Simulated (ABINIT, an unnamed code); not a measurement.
# Converging GW for CsNbN2 (Fd-3m) in ABINIT

Aim: raise bands and screening cutoff together for CsNbN2 (Fd-3m) and follow gap and time.

Main program and level: ABINIT 10.8.3; PBEsol and many-body steps on it, plane waves.

### 1. Starting point

It takes space group Fd-3m (No. 227, cubic). Conventional cell: a = 8.962 Å, b = 8.962 Å, c = 8.962 Å, α = 90.00°, β = 90.00°, γ = 90.00°. Nearest to Cs lie 12 N at 3.72 Å and 4 Cs at 3.88 Å and 4 Nb at 3.88 Å. Nearest to Nb lie 4 N at 1.94 Å. Nearest to N lie 2 Nb at 1.94 Å and 6 Cs at 3.72 Å. Farther neighbours and most contacts between anions are not listed.

The cell and positions are those that the Materials Project relaxed with its own functionals (PBE, PBE+U or r2SCAN), kept fixed. Spin-orbit coupling is left out unless a step names it.

### 2. Empty states on the mesh, 2×2×2 mesh, 556 bands

This step: ABINIT 10.8.3; DFT, PBEsol, plane waves, norm-conserving pseudopotentials.

The sums over transitions need many empty states on a uniform mesh; this step solves for them.

File run.abi:

```
acell 3*1.0 Angstrom
rprim 
  -0.000000000000 4.481159291200 4.481159291200
  4.481159291200 -0.000000000000 4.481159291200
  4.481159291200 4.481159291200 -0.000000000000
ntypat 3
znucl 55 41 7
natom 8
typat 1 1 2 2 3 3 3 3
xred 
  0.250000000000 0.250000000000 0.250000000000
  0.000000000000 0.000000000000 -0.000000000000
  0.750000000000 0.750000000000 0.750000000000
  0.500000000000 0.500000000000 0.500000000000
  0.625000000000 0.625000000000 0.625000000000
  0.125000000000 0.625000000000 0.625000000000
  0.625000000000 0.125000000000 0.625000000000
  0.625000000000 0.625000000000 0.125000000000
pp_dirpath "pseudos"
pseudos "Cs.upf, Nb.upf, N.upf"
ecut 37
ngkpt 2 2 2
nshiftk 1
shiftk 0 0 0
kptopt 1
chksymbreak 0
iscf -2
irdden 1
istwfk *1
nband 556
nbdbuf 50
tolwfr 1e-09
nstep 60
prtvol 0
indata_prefix "in"
outdata_prefix "out"
tmpdata_prefix "tmp"
```

Started as:

```console
> OMP_NUM_THREADS=1 mpirun -n 3 abinit run.abi > log
```

Numbers of over 12 decimals in the logs are rounded to 6 here.

What it wrote:

```text
.Version 10.8.3 of ABINIT. v10.8.2 released Aug 2026.

 Symmetries : space group Fd -3 m (#227); Bravais cF (face-center cubic)
[... echo of the input left out ...]
== DATASET  1 ==================================================================
-   mpi_nproc: 3, omp_nthreads: 1 (-1 if OMP is not activated)

--- !DatasetInfo
iteration_state: {dtset: 1, }
dimensions: {natom: 8, nkpt: 3, mband: 556, nsppol: 1, nspinor: 1, nspden: 1, mpw: 13107, }
cutoff_energies: {ecut:  37.0, pawecutdg:  -1.0, }
[...]
3.96753    3.96781    3.96782    3.97465    3.97466    3.97472    3.97624    3.97740
   3.97742    3.97744    3.97754    3.97756    3.97762    3.98234    4.03027    4.03120
   4.03249    4.03357    4.03663    4.03819
 prteigrs : prtvol=0 or 1, do not print more k-points.

== END DATASET(S) ==============================================================
================================================================================

 -outvars: echo values of variables after computation  --------
            nband         556
             nkpt           3
          spgroup         227
 [... the other variables as echoed above ...]

 Calculation completed.
```

Wall time 26 min (3 MPI ranks of Intel Xeon Platinum 8259CL at 2.50GHz (Skylake/Cascade Lake), shared host); peak memory 0.79 GiB.

This step gave:

```
gap                                                           : 1.589 eV
k of the valence top                                          : 0.5, 0, 0
k of the conduction bottom                                    : 0, 0, 0
least direct gap                                              : 1.602 eV
k points computed                                             : 3
lowest point of the top converged band, above the valence top : 98.9455 eV
```

On this mesh the gap is 1.589 eV.

The density comes from a self-consistent run that is not shown.

### 3. Screening, 2×2×2 mesh, 91 bands, screening to 76.2 eV

The RPA dielectric matrix is built and inverted for each q.

This step: RPA screening on PBEsol, plane waves, norm-conserving pseudopotentials.

Edit run.abi of step 2 so:

```diff
@@ -26,10 +26,11 @@
 chksymbreak 0
-iscf -2
-irdden 1
 istwfk *1
-nband 556
-nbdbuf 50
-tolwfr 1e-09
-nstep 60
-prtvol 0
+occopt 1
+irdwfk 1
+optdriver 3
+nband 91
+ecuteps 2.8
+inclvkb 2
+awtr 1
+symchi 1
 indata_prefix "in"
```

Started as:

```console
> OMP_NUM_THREADS=1 mpirun -n 4 abinit run.abi > log
```

What it wrote:

```text
.Version 10.8.3 of ABINIT. v10.8.2 released Aug 2026.

 Symmetries : space group Fd -3 m (#227); Bravais cF (face-center cubic)
[... echo of the input left out ...]
== DATASET  1 ==================================================================
-   mpi_nproc: 4, omp_nthreads: 1 (-1 if OMP is not activated)

--- !DatasetInfo
iteration_state: {dtset: 1, }
dimensions: {natom: 8, nkpt: 3, mband: 91, nsppol: 1, nspinor: 1, nspden: 1, mpw: 13107, }
cutoff_energies: {ecut:  37.0, pawecutdg:  -1.0, }
electrons: {nelect:   6.40000000E+01, charge:   0.00000000E+00, occopt:   1.00000000E+00, tsmear:   1.00000000E-02, }

 SCREENING: Calculation of the susceptibility and dielectric matrices

 Based on a program developped by R.W. Godby, V. Olevano, G. Onida, and L. Reining.
 Incorporated in ABINIT by V. Olevano, G.-M. Rignanese, and M. Torrent.
.Using double precision arithmetic ; gwpc =  8

[... cell and pseudopotentials left out ...]
--------------------------------------------------------------------------------

 ==== K-mesh for the wavefunctions ====
 Number of points in the irreducible wedge :     3
[... list of points left out ...]
 Together with 48 symmetry operations and time-reversal symmetry
 yields     8 points in the full Brillouin Zone.

 ==== Q-mesh for the screening function ====
 Number of points in the irreducible wedge :     3
[... list of points left out ...]
 Together with 48 symmetry operations and time-reversal symmetry
 yields     8 points in the full Brillouin Zone.

 setmesh: FFT mesh size selected  =    48x   48x   48
          total number of points  =       110592

 vcoul_init : cutoff-mode = AUXILIARY_FUNCTION
 q-points for optical limit:   1
     1)      0.000010    0.000020    0.000030

- screening: taking advantage of time-reversal symmetry
- Maximum band index for partially occupied states nbvw = 32
- Remaining bands to be divided among processors   nbcw = 59
- Number of bands treated by each node ~14

 Number of electrons calculated from density =   64.0000; Expected =   64.0000
 average of density, n =  0.052697
 r_s =    1.6547
 omega_plasma =   22.1435 [eV]

 calculating chi0 at frequencies [eV] :
  1    0.000000E+00    0.000000E+00
  2    0.000000E+00    2.214352E+01

--------------------------------------------------------------------------------
  q-point number  1        q = ( 0.000000, 0.000000, 0.000000) [r.l.u.]
--------------------------------------------------------------------------------
[... chi0 elements left out ...]
 For q-point:  0.000010 0.000020 0.000030
  dielectric constant =  13.4763
  dielectric constant without local fields =  14.6524

  Average fulfillment of the sum rule on Im[epsilon] for q-point    1 :     40.52  [%]
[... wings left out ...]
  q-point number  2        q = ( 0.500000, 0.000000, 0.000000) [r.l.u.]
--------------------------------------------------------------------------------
[... chi0 elements left out ...]
  Average fulfillment of the sum rule on Im[epsilon] for q-point    2 :     50.25  [%]

 [... 1 further q-points ...]
```

Run time: 62 s. Hardware: 4 MPI ranks; peak memory 2.4 GiB; 4.1 min of CPU time.

This step gave:

* ε∞ with local fields, on this mesh, along the program's q direction: 13.48
* the same without local fields: 14.65
* plasma frequency: 22.14 eV
* plane waves in the screening matrix: 283

Local fields lower ε∞ by 8 %. On a Γ-centred mesh this coarse the value itself is usually too large, while a short band sum pulls it down.

### 4. 91 bands, 76.2 eV

The self-energy is evaluated for the states that the input lists, and the levels follow from it, in one-shot runs by the linearised quasiparticle equation.

This step: G0W0 on PBEsol, plane waves, norm-conserving pseudopotentials.

Edit run.abi of step 3 so:

```diff
@@ -29,8 +29,17 @@
 irdwfk 1
-optdriver 3
+optdriver 4
 nband 91
+gwcalctyp 0
+ecutsigx 37
+symsigma 1
+nkptgw 2
+kptgw 
+  0.5000000000 0.0000000000 0.0000000000
+  0.0000000000 0.0000000000 0.0000000000
+bdgw 
+  30 34
+  30 34
 ecuteps 2.8
-inclvkb 2
-awtr 1
-symchi 1
+irdscr 1
+ppmodel 1
 indata_prefix "in"
```

What it wrote:

```text
.Version 10.8.3 of ABINIT. v10.8.2 released Aug 2026.

 Symmetries : space group Fd -3 m (#227); Bravais cF (face-center cubic)
[... echo of the input left out ...]
== DATASET  1 ==================================================================
-   mpi_nproc: 4, omp_nthreads: 1 (-1 if OMP is not activated)

--- !DatasetInfo
iteration_state: {dtset: 1, }
dimensions: {natom: 8, nkpt: 3, mband: 91, nsppol: 1, nspinor: 1, nspden: 1, mpw: 13107, }
cutoff_energies: {ecut:  37.0, pawecutdg:  -1.0, }
electrons: {nelect:   6.40000000E+01, charge:   0.00000000E+00, occopt:   1.00000000E+00, tsmear:   1.00000000E-02, }

 SIGMA: Calculation of the GW corrections

 Based on a program developped by R.W. Godby, V. Olevano, G. Onida, and L. Reining.
 Incorporated in ABINIT by V. Olevano, G.-M. Rignanese, and M. Torrent.
.Using double precision arithmetic ; gwpc =  8

[... cell and pseudopotentials left out ...]
--------------------------------------------------------------------------------

 ==== K-mesh for the wavefunctions ====
 Number of points in the irreducible wedge :     3
[... list of points left out ...]
 Together with 48 symmetry operations and time-reversal symmetry
 yields     8 points in the full Brillouin Zone.

 ==== Q-mesh for screening function ====
 Number of points in the irreducible wedge :     3
[... list of points left out ...]
 Together with 48 symmetry operations and time-reversal symmetry
 yields     8 points in the full Brillouin Zone.

 vcoul_init : cutoff-mode = AUXILIARY_FUNCTION
 q-points for optical limit:   1
     1)      0.000010    0.000020    0.000030
 setmesh: FFT mesh size selected  =    72x   72x   72
          total number of points  =       373248

 Number of electrons calculated from density =   64.0000; Expected =   64.0000
 average of density, n =  0.052697
 r_s =    1.6547
 omega_plasma =   22.1435 [eV]

 === KS Band Gaps ===
  >>>> For spin  1
   Minimum direct gap =   1.6023 [eV], located at k-point      :   0.0000  0.0000  0.0000
   Fundamental gap    =   1.5889 [eV], Top of valence bands at :   0.5000  0.0000  0.0000
                                       Bottom of conduction at :   0.0000  0.0000  0.0000
 SIGMA fundamental parameters:
 PLASMON POLE MODEL  1
 number of plane-waves for SigmaX                13107
 number of plane-waves for SigmaC and W            283
 number of plane-waves for wavefunctions         13107
 number of bands                                    91
 number of independent spin polarizations            1
 number of spinorial components                      1
 number of k-points in IBZ                           3
 number of q-points in IBZ                           3
 number of symmetry operations                      48
 number of k-points in BZ                            8
 number of q-points in BZ                            8
 number of frequencies for dSigma/dE                 9
 frequency step for dSigma/dE [eV]                0.25
 number of omega for Sigma on real axis              0
 max omega for Sigma on real axis  [eV]           0.00
 zcut for avoiding poles [eV]                     0.10

 EPSILON^-1 parameters (SCR file):
 dimension of the eps^-1 matrix on file            283
 dimension of the eps^-1 matrix used               283
 number of plane-waves for wavefunctions         13107
 number of bands                                    91
 number of q-points in IBZ                           3
 number of frequencies                               2
 number of real frequencies                          1
 number of imag frequencies                          1

 matrix elements of self-energy operator (all in [eV])

 Perturbative Calculation

--- !SelfEnergy_ee
iteration_state: {dtset: 1, }
kpoint     : [   0.500,    0.000,    0.000, ]
spin       : 1
KS_gap     :    2.084
QP_gap     :    3.023
Delta_QP_KS:    0.940
data: !SigmaeeData |
     Band     E0 <VxcDFT>   SigX SigC(E0)      Z dSigC/dE  Sig(E)    E-E0       E
       30   4.094 -14.960 -17.906   3.788   0.759  -0.317 -14.320   0.639   4.733
       31   4.094 -14.960 -17.906   3.788   0.759  -0.317 -14.320   0.639   4.733
       32   4.981 -16.049 -18.663   3.715   0.753  -0.328 -15.220   0.829   5.810
       33   7.065 -14.842  -9.572  -3.055   0.798  -0.252 -13.073   1.768   8.833
       34   7.065 -14.842  -9.572  -3.055   0.798  -0.252 -13.073   1.768   8.833

--- !SelfEnergy_ee
iteration_state: {dtset: 1, }
kpoint     : [   0.000,    0.000,    0.000, ]
spin       : 1
KS_gap     :    1.602
QP_gap     :    2.648
Delta_QP_KS:    1.046
data: !SigmaeeData |
     Band     E0 <VxcDFT>   SigX SigC(E0)      Z dSigC/dE  Sig(E)    E-E0       E
       30   4.968 -16.009 -18.622   3.708   0.753  -0.328 -15.184   0.824   5.792
       31   4.968 -16.009 -18.622   3.708   0.753  -0.328 -15.184   0.824   5.792
       32   4.968 -16.009 -18.622   3.708   0.753  -0.328 -15.184   0.824   5.792
       33   6.570 -15.604 -10.197  -3.050   0.794  -0.260 -13.733   1.870   8.441
       34   6.570 -15.604 -10.197  -3.050   0.794  -0.260 -13.733   1.870   8.441

== END DATASET(S) ==============================================================
================================================================================

 -outvars: echo values of variables after computation  --------
           etotal      0.0000000000E+00
            nband          91
             nkpt           3
          spgroup         227
 [... the other variables as echoed above ...]

 Calculation completed.
```

Wall time 27 s (4 MPI ranks); peak memory 2 GiB.

This step gave:

```yaml
g0w0_gap_on_the_points_computed: 2.631 eV
starting_gap_on_the_mesh: 1.589 eV
k_of_the_valence_top: 0.5, 0, 0
k_of_the_conduction_bottom: 0, 0, 0
z_at_the_valence_top: 0.753
z_at_the_conduction_bottom: 0.794
least_direct_g0w0_gap_on_the_computed_points: 2.649 eV
```

The gap on the mesh goes from 1.59 eV to 2.63 eV, a correction of +1.04 eV.

### 5. Screening, 2×2×2 mesh, 225 bands, screening to 141.5 eV

This step: RPA screening on PBEsol, plane waves, norm-conserving pseudopotentials.

Edit run.abi of step 4 so:

```diff
@@ -29,17 +29,8 @@
 irdwfk 1
-optdriver 4
-nband 91
-gwcalctyp 0
-ecutsigx 37
-symsigma 1
-nkptgw 2
-kptgw 
-  0.5000000000 0.0000000000 0.0000000000
-  0.0000000000 0.0000000000 0.0000000000
-bdgw 
-  30 34
-  30 34
-ecuteps 2.8
-irdscr 1
-ppmodel 1
+optdriver 3
+nband 225
+ecuteps 5.2
+inclvkb 2
+awtr 1
+symchi 1
 indata_prefix "in"
```

What it wrote:

```text
.Version 10.8.3 of ABINIT. v10.8.2 released Aug 2026.

 Symmetries : space group Fd -3 m (#227); Bravais cF (face-center cubic)
[... echo of the input left out ...]
== DATASET  1 ==================================================================
-   mpi_nproc: 4, omp_nthreads: 1 (-1 if OMP is not activated)

--- !DatasetInfo
iteration_state: {dtset: 1, }
dimensions: {natom: 8, nkpt: 3, mband: 225, nsppol: 1, nspinor: 1, nspden: 1, mpw: 13107, }
cutoff_energies: {ecut:  37.0, pawecutdg:  -1.0, }
electrons: {nelect:   6.40000000E+01, charge:   0.00000000E+00, occopt:   1.00000000E+00, tsmear:   1.00000000E-02, }

 SCREENING: Calculation of the susceptibility and dielectric matrices

 Based on a program developped by R.W. Godby, V. Olevano, G. Onida, and L. Reining.
 Incorporated in ABINIT by V. Olevano, G.-M. Rignanese, and M. Torrent.
.Using double precision arithmetic ; gwpc =  8

[... cell and pseudopotentials left out ...]
--------------------------------------------------------------------------------

 ==== K-mesh for the wavefunctions ====
 Number of points in the irreducible wedge :     3
[... list of points left out ...]
 Together with 48 symmetry operations and time-reversal symmetry
 yields     8 points in the full Brillouin Zone.

 ==== Q-mesh for the screening function ====
 Number of points in the irreducible wedge :     3
[... list of points left out ...]
 Together with 48 symmetry operations and time-reversal symmetry
 yields     8 points in the full Brillouin Zone.

 setmesh: FFT mesh size selected  =    48x   48x   48
          total number of points  =       110592

 vcoul_init : cutoff-mode = AUXILIARY_FUNCTION
 q-points for optical limit:   1
     1)      0.000010    0.000020    0.000030

- screening: taking advantage of time-reversal symmetry
- Maximum band index for partially occupied states nbvw = 32
- Remaining bands to be divided among processors   nbcw = 193
- Number of bands treated by each node ~48

 Number of electrons calculated from density =   64.0000; Expected =   64.0000
 average of density, n =  0.052697
 r_s =    1.6547
 omega_plasma =   22.1435 [eV]

 calculating chi0 at frequencies [eV] :
  1    0.000000E+00    0.000000E+00
  2    0.000000E+00    2.214352E+01

--------------------------------------------------------------------------------
  q-point number  1        q = ( 0.000000, 0.000000, 0.000000) [r.l.u.]
--------------------------------------------------------------------------------
[... chi0 elements left out ...]
 For q-point:  0.000010 0.000020 0.000030
  dielectric constant =  13.5131
  dielectric constant without local fields =  14.7387

  Average fulfillment of the sum rule on Im[epsilon] for q-point    1 :     71.31  [%]
[... wings left out ...]
  q-point number  2        q = ( 0.500000, 0.000000, 0.000000) [r.l.u.]
--------------------------------------------------------------------------------
[... chi0 elements left out ...]
  Average fulfillment of the sum rule on Im[epsilon] for q-point    2 :     76.80  [%]

 [... 1 further q-points ...]
```

It took 3.4 min on 4 MPI ranks; peak memory 3.2 GiB.

Numbers from this step:

| Property | Result |
| --- | --- |
| ε∞ with local fields, on this mesh, along the program's q direction | 13.51 |
| the same without local fields | 14.74 |
| plasma frequency | 22.14 eV |
| plane waves in the screening matrix | 701 |

(Continued in part 2 of 2.)

[Paths, hosts, dates, memory and timing lines, banners, echoed tables and standing remarks are left out of the program output.]

[Logs are printed without paths, hosts, clocks, repeated set-up lines and the standing remarks that a program may print on its own settings, such as how far it seeks lower states.]

[Runs of the session that timed out or met a known fault of the program may be left out.]

[Hosts, paths, dates, database ids (printed as entryN), source tags and the programs' standing remarks are cut or masked in the printed files.]

[G0W0 gaps are taken among the corrected bands and points alone; a level outside them can change the order at an edge.]

[Where the unnamed code stands beside ABINIT at settings called matched, ABINIT's density can come from a denser mesh and the files from another edition; pairs whose starting gaps differed by over 0.03 eV were left out, so agreement reads better than it is.]
